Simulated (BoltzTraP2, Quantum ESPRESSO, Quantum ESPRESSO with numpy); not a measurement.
# ZnS: band edges, effective masses and transport, part 4 of 5

Wanted: the gap, valleys, effective masses and constant-relaxation-time transport of ZnS.

Quantum ESPRESSO 7.5; DFT PBEsol, scalar-relativistic, plane waves, PseudoDojo norm-conserving pseudopotentials.

So far, gap on the ground-state mesh (eV): step 2 (a first look on a coarse mesh) 1.97; step 3 (ground state) 1.98.

The database entry behind the starting cell differs from later determinations by our own check (about 0.1 % short), so it need not match the best structure at ambient conditions.

### Step 6. Transport from the interpolated bands

Boltzmann transport with one relaxation time: doping only moves the chemical potential, and τ drops out of the Seebeck and Hall coefficients.

This step: DFT PBEsol, scalar-relativistic, plane waves, PseudoDojo norm-conserving pseudopotentials (Quantum ESPRESSO with numpy post-processing).

Numbers from this step:

| Item | Value |
| --- | --- |
| hole density-of-states mass at 300 K | 2.15 m_e, all valleys |
| electron density-of-states mass at 300 K | 0.168 m_e, all valleys; rough where light |
| gap used | 1.976 eV |

Rigid bands, constant relaxation time; rows that the mesh does not resolve are left out; x, y and z agree. Transport, by row, the first 40 of 45 rows:

```
T (K)  doping (cm^-3, + holes)  mu - E_VBM (eV)  S x (uV/K)  sigma/tau x (1/(Ω m s))  kappa_e/tau x (W/(m K s))  S² sigma/tau x (W/(m K² s))  R_H, B along z (cm³/C)  Lorenz number (1e-8 V²/K²)  conductivity mass (m_e)  minority/majority carriers  mean S with tau ~ 1/DOS (uV/K)
  300                 -1.00e21            3.143       -12.8                  5.71e19                    4.41e14                       9.33e9                -0.00535                        2.58                    0.494                    1.30e-54                              18
  300                 -3.00e20            2.664       -15.4                  2.63e19                    1.91e14                       6.27e9                 -0.0203                        2.42                    0.321                    4.70e-46                            -1.5
  300                 -1.00e20            2.363       -27.2                  1.15e19                    8.28e13                       8.47e9                 -0.0622                         2.4                    0.245                    1.60e-40                           -10.6
  300                 -3.00e19            2.166       -54.5                  4.16e18                    2.88e13                      1.24e10                  -0.208                        2.31                    0.203                    1.10e-36                             -29
  300                 -1.00e19            2.067      -101.6                  1.52e18                    9.72e12                      1.57e10                  -0.626                        2.13                    0.186                    1.50e-34                           -67.6
  300                 -1.00e18            1.966      -265.6                  1.61e17                    9.06e11                      1.14e10                   -6.24                        1.87                    0.175                    7.30e-32                          -220.1
  300                 -1.00e17            1.902      -459.7                  1.62e16                    8.93e10                       3.43e9                   -62.3                        1.83                    0.173                    8.70e-30                          -411.6
  300                  1.00e17           0.1725       800.2                  3.79e15                    2.02e10                       2.43e9                    63.2                        1.78                    0.743                    8.90e-30                           752.8
  300                  1.00e18           0.1129       601.8                  3.79e16                    2.02e11                      1.37e10                    6.31                        1.78                    0.743                    8.80e-32                           554.6
  300                  3.00e18           0.0843       507.3                  1.14e17                    6.07e11                      2.93e10                     2.1                        1.78                    0.743                    9.70e-33                           460.4
  300                  1.00e19           0.0524         404                  3.80e17                    2.03e12                      6.20e10                   0.629                        1.78                    0.742                    8.50e-34                           358.1
  300                  3.00e19           0.0219       310.6                  1.14e18                    6.15e12                      1.10e11                   0.208                        1.79                     0.74                    8.70e-35                           267.3
  300                  1.00e20          -0.0163         211                  3.82e18                    2.12e13                      1.70e11                   0.061                        1.85                    0.737                    6.00e-36                           173.9
  300                  3.00e20          -0.0644       128.5                  1.14e19                    6.88e13                      1.88e11                  0.0197                        2.01                    0.742                    3.10e-37                            97.7
  300                  1.00e21          -0.1576        64.7                  3.63e19                    2.47e14                      1.52e11                 0.00557                        2.27                    0.775                    2.50e-39                            42.2
  600                 -3.00e20            2.657       -30.7                  2.60e19                    3.74e14                      2.46e10                 -0.0204                         2.4                    0.325                    3.80e-23                            -2.8
  600                 -1.00e20            2.354       -54.3                  1.13e19                    1.57e14                      3.33e10                 -0.0625                        2.31                     0.25                    3.90e-20                           -20.3
  600                 -3.00e19            2.152      -103.3                  4.02e18                    5.11e13                      4.29e10                  -0.209                        2.12                     0.21                    6.60e-18                           -60.1
  600                 -1.00e19            2.041      -172.3                  1.44e18                    1.69e13                      4.28e10                  -0.629                        1.96                    0.196                    1.70e-16                          -125.5
  600                 -3.00e18            1.957      -264.9                  4.46e17                    5.00e12                      3.13e10                    -2.1                        1.87                     0.19                    2.90e-15                          -214.9
  600                 -1.00e18            1.894      -356.1                  1.50e17                    1.65e12                      1.90e10                   -6.28                        1.84                    0.188                    2.90e-14                          -304.8
  600                 -1.00e17            1.772      -552.9                  1.51e16                    1.65e11                       4.61e9                   -62.8                        1.82                    0.187                    3.10e-12                            -501
  600                  1.00e17           0.4015       884.8                  3.72e15                    3.99e10                       2.91e9                    58.8                        1.79                    0.757                    3.10e-12                           840.7
  600                  1.00e18           0.2824       686.4                  3.72e16                    3.99e11                      1.75e10                    5.88                        1.79                    0.757                    3.10e-14                           642.4
  600                  3.00e18           0.2254       591.8                  1.12e17                    1.20e12                      3.91e10                    1.96                        1.79                    0.757                    3.40e-15                           547.8
  600                  1.00e19           0.1627       488.2                  3.72e17                    4.00e12                      8.87e10                   0.587                        1.79                    0.757                    3.10e-16                           444.4
  600                  3.00e19           0.1044       394.1                  1.12e18                    1.20e13                      1.73e11                   0.195                         1.8                    0.757                    3.30e-17                           350.6
  600                  1.00e20            0.037       292.2                  3.71e18                    4.07e13                      3.17e11                  0.0582                        1.83                    0.759                    2.70e-18                             250
  600                  3.00e20          -0.0341       203.2                  1.10e19                    1.26e14                      4.56e11                  0.0191                         1.9                    0.765                    2.30e-19                           163.4
  600                  1.00e21          -0.1441       118.3                  3.57e19                    4.44e14                      5.00e11                 0.00552                        2.07                    0.789                    8.10e-21                            83.8
  900                 -3.00e20            2.646       -46.7                  2.56e19                    5.49e14                      5.60e10                 -0.0205                        2.38                     0.33                    2.30e-15                            -5.1
  900                 -1.00e20             2.34       -80.5                  1.10e19                    2.18e14                      7.12e10                 -0.0629                        2.21                    0.256                    3.50e-13                           -33.2
  900                 -3.00e19            2.128        -144                  3.84e18                    6.94e13                      7.95e10                  -0.211                        2.01                     0.22                    1.80e-11                           -90.6
  900                 -1.00e19            1.999      -222.3                  1.36e18                    2.32e13                      6.70e10                  -0.633                         1.9                    0.208                    2.80e-10                          -167.1
  900                 -3.00e18            1.889      -319.4                  4.17e17                    6.92e12                      4.25e10                   -2.11                        1.84                    0.203                     3.90e-9                          -263.1
  900                 -1.00e18            1.799      -412.1                  1.40e17                    2.30e12                      2.38e10                   -6.33                        1.83                    0.201                     3.70e-8                          -355.3
  900                 -1.00e17            1.618      -609.6                  1.40e16                    2.30e11                       5.22e9                   -63.3                        1.82                    0.201                     3.90e-6                          -552.6
  900                  1.00e17           0.6513       936.9                  3.62e15                    5.93e10                       3.17e9                    56.6                        1.82                    0.779                     3.90e-6                           888.7
  900                  1.00e18           0.4727       738.6                  3.62e16                    5.90e11                      1.97e10                    5.66                        1.81                    0.779                     3.90e-8                           691.9
  900                  3.00e18           0.3873       643.9                  1.08e17                    1.77e12                      4.50e10                    1.89                        1.81                    0.779                     4.30e-9                           597.3
```

Mean of the diagonal. Table of Seebeck coefficient by p-type doping:

```
p-type doping (cm^-3)  300 K (μV/K)  600 K (μV/K)  900 K (μV/K)
               1.0e17           800           885           937
               1.0e18           602           686           739
               3.0e18           507           592           644
               1.0e19           404           488           540
               3.0e19           311           394           446
               1.0e20           211           292           343
               3.0e20           128           203           252
               1.0e21          64.7           118           160
```

Table of density of states by energy, zero at the valence-band maximum; read off at these points:

```
energy (eV)  density of states (states/eV/cell)
      -1.50                                1.73
      -1.48                                1.83
      -1.40                                1.70
      -1.30                                1.78
      -1.20                                1.82
      -1.10                                1.79
      -1.00                                1.77
      -0.90                                1.75
      -0.80                                1.32
      -0.70                                1.05
      -0.60                               0.942
      -0.50                                0.79
      -0.40                                0.66
      -0.30                               0.559
      -0.20                               0.435
      -0.10                               0.304
       0.00                               0.026
       0.10                                   0
       0.20                                   0
       0.30                                   0
       0.40                                   0
       0.50                                   0
       0.60                                   0
       0.70                                   0
       0.80                                   0
       0.90                                   0
       1.00                                   0
       1.10                                   0
       1.20                                   0
       1.30                                   0
       1.40                                   0
       1.50                                   0
       1.60                                   0
       1.70                                   0
       1.80                                   0
       1.90                                   0
       2.00                               0.003
       2.10                               0.007
       2.20                               0.011
       2.30                              0.0150
       2.40                              0.0280
       2.50                               0.019
       2.60                               0.028
       2.70                               0.035
       2.80                              0.0560
       2.90                              0.0420
       3.00                               0.067
       3.10                               0.067
       3.20                               0.123
       3.30                               0.374
       3.40                               0.540
```

Settings: bands on 22×22×22 points, 2036 star functions (5 a point), sums on 120×120×120; no shift of the gap.

The thermal density-of-states mass of electrons, 0.17 mₑ, agrees with 0.16 mₑ from the curvature and the valley count.

Measured cost of this study's runs, whether or not they are used above (Quantum ESPRESSO's pw.x, PBEsol, ZnS, 2 atoms, cutoff 84 Ry), all on 8 MPI ranks of Arm Neoverse V2, shared host:

| run | k-mesh | dense mesh | wall time |
| --- | --- | --- | --- |
| SCF | 6×6×6 | – | 2.9 s |
| SCF | 10×10×10 | – | 7.4 s |
| states at fixed density | 22×22×22 | 22×22×22 | 26 s |
| bands at fixed density | – | – | 8.8 s |

Each time is that of one step. Some steps read the files of earlier runs, which need not all be listed here.

(Part 4 of 5 ends here.)

[Launcher and loader lines and one remark on files are left out of these logs.]

[Logs are printed without paths, hosts, clocks, repeated set-up lines and the standing remarks that a program may print on its own settings, such as how far it seeks lower states.]

[Hosts, paths, dates, database ids (printed as entryN), source tags and the programs' standing remarks are cut or masked in the printed files.]
